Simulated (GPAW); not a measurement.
## Mo: plasmons and their dispersion

What would EELS show for Mo at finite q?

Method: DFT, PBE, plane-wave PAW (GPAW data sets), scalar-relativistic, RPA, finite momentum transfer, in GPAW 26.7.0.

### Step 1. Starting point

The structure is cubic, space group Im-3m (No. 229). The conventional cell has a = 3.147 Å, b = 3.147 Å, c = 3.147 Å, α = 90.00°, β = 90.00°, γ = 90.00°. Nearest to Mo lie 8 Mo at 2.73 Å.

Structure file:

```
Mo
1.0
    -1.57342    1.57342    1.57342
     1.57342   -1.57342    1.57342
     1.57342    1.57342   -1.57342
Mo
1
Direct
  0.00000 0.00000 0.00000
```

### Step 2. Loss at finite momentum

At finite momentum transfer the loss function −Im 1/ε shows plasmons and single-particle transitions.

The input, eels.py:

```python
import numpy as np
from gpaw.response.df import DielectricFunction

df = DielectricFunction('full.gpw', frequencies={'type': 'nonlinear', 'domega0': 0.03, 'omega2': 8},
                        ecut=50,
                        eta=0.15,
                        nbands=18,
                        txt='df.txt')
for i, q_c in enumerate([[0.0454545455, 0.0000000000, 0.0000000000], [0.0909090909, 0.0000000000, 0.0000000000], [0.1363636364, 0.0000000000, 0.0000000000], [0.1818181818, 0.0000000000, 0.0000000000], [0.2727272727, 0.0000000000, 0.0000000000], [0.3636363636, 0.0000000000, 0.0000000000]]):
    df.get_eels_spectrum(xc='RPA', q_c=np.array(q_c), filename=f'eels_{i}.csv')
```

Command:

```sh
$ OMP_NUM_THREADS=1 python eels.py
```

Numbers of over 12 decimals in the logs are rounded to 6 here.

The program printed:

```text
Using integrator: PointIntegrator
NonLinearFrequencyDescriptor(from 0.000 to 99.342 eV, 540 points)
Nonperiodic BCs:  [False False False]
Using integrator: PointIntegrator
NonLinearFrequencyDescriptor(from 0.000 to 99.342 eV, 540 points)
Nonperiodic BCs:  [False False False]
Using integrator: PointIntegrator

Calculating chi0 body with:
    Ground state adapter containing:
    Number of spins: 1
    Number of kpoints: 10648
    Number of irreducible kpoints: 328
    Number of completely occupied states: 6
    Number of partially occupied states: 9

    Linear response parametrization:
    q_c: [0.0454545455, 0.0, 0.0]
    Number of frequency points: 540
    Planewave cutoff: 50.0
    Number of bands: 18
    Number of planewaves: 13
    Broadening (eta): 0.15

Integrating chi0 body.

Symmetries of q_c:
    Direct symmetries (Uq -> q): 4
    Indirect symmetries (TUq -> q): 0
In total 4 allowed symmetries.

2915 groups of equivalent kpoints. 72.623967% reduction.

Integral kind: spectral function
```

Elapsed: 1.8 min, on 1 thread of Intel Xeon Platinum 8559C (Emerald Rapids), shared host; peak memory 0.2 GiB.

Numbers from this step:

| Item | Value |
| --- | --- |
| centre of weight of the strongest loss peak in the window | 25.07 eV |

The loss function −Im 1/ε(q,E) has structure finer than the step of the table below, so its rows give means over 2 eV, whole bins alone (the curve runs from 0 to 28.5 eV). Peaks (eV: height): q = 0.13 Å⁻¹ 10.7: 0.992, 24.7: 3.78; q = 0.26 Å⁻¹ 10.9: 0.884, 25.0: 3.40; q = 0.39 Å⁻¹ 11.0: 0.777, 25.6: 2.87; q = 0.51 Å⁻¹ 11.1: 0.722, 24.2: 2.72; q = 0.77 Å⁻¹ 11.3: 0.655, 24.2: 2.17.

The momentum lies along (0.00, 0.71, 0.71); shown as far as the bands summed reach, 29 eV. Table of loss function −Im 1/ε(q,E) by energy loss; means over each step:

```csv
energy loss (eV),q = 0.13 Å⁻¹,q = 0.26 Å⁻¹,q = 0.39 Å⁻¹,q = 0.51 Å⁻¹,q = 0.77 Å⁻¹,q = 1.03 Å⁻¹
2,0.0271,0.0225,0.0200,0.0203,0.0224,0.0274
4,0.0368,0.0379,0.0391,0.0392,0.0486,0.0587
6,0.0479,0.0485,0.0501,0.0555,0.0686,0.0846
8,0.0829,0.0879,0.0945,0.101,0.120,0.143
10,0.452,0.432,0.407,0.385,0.354,0.337
12,0.397,0.428,0.473,0.512,0.527,0.430
14,0.425,0.405,0.368,0.324,0.263,0.268
16,0.443,0.422,0.399,0.371,0.309,0.271
18,0.344,0.356,0.374,0.396,0.423,0.388
20,0.647,0.668,0.674,0.669,0.619,0.612
22,1.21,1.15,1.10,1.06,0.998,0.896
24,2.75,2.60,2.46,2.35,1.90,1.39
26,2.73,2.70,2.51,2.19,1.72,1.31
```

### Step 3. What came out

```yaml
centre_of_weight_of_the_strongest_loss_peak_in_the_window: 25.1 eV
```

**Reading.** At q = 0.13 Å⁻¹ the loss function has distinct maxima near 10.7 eV, 15.4 eV and 24.7 eV. Loss at finite momentum: the centre of weight of the main loss peak, taken over the points above half height, moves from 25.1 eV at q = 0.13 Å⁻¹ to 25.2 eV at 0.51 Å⁻¹. Heights and fine structure depend on the k-mesh and the broadening typed. The window ends at 29 eV, and stronger loss can lie above it. 

[Machine, clock and banner lines and Python warnings are left out of the logs.]

[Logs are printed without paths, hosts, clocks, repeated set-up lines and the standing remarks that a program may print on its own settings, such as how far it seeks lower states.]

[Hosts, paths, dates, database ids (printed as entryN), source tags and the programs' standing remarks are cut or masked in the printed files.]
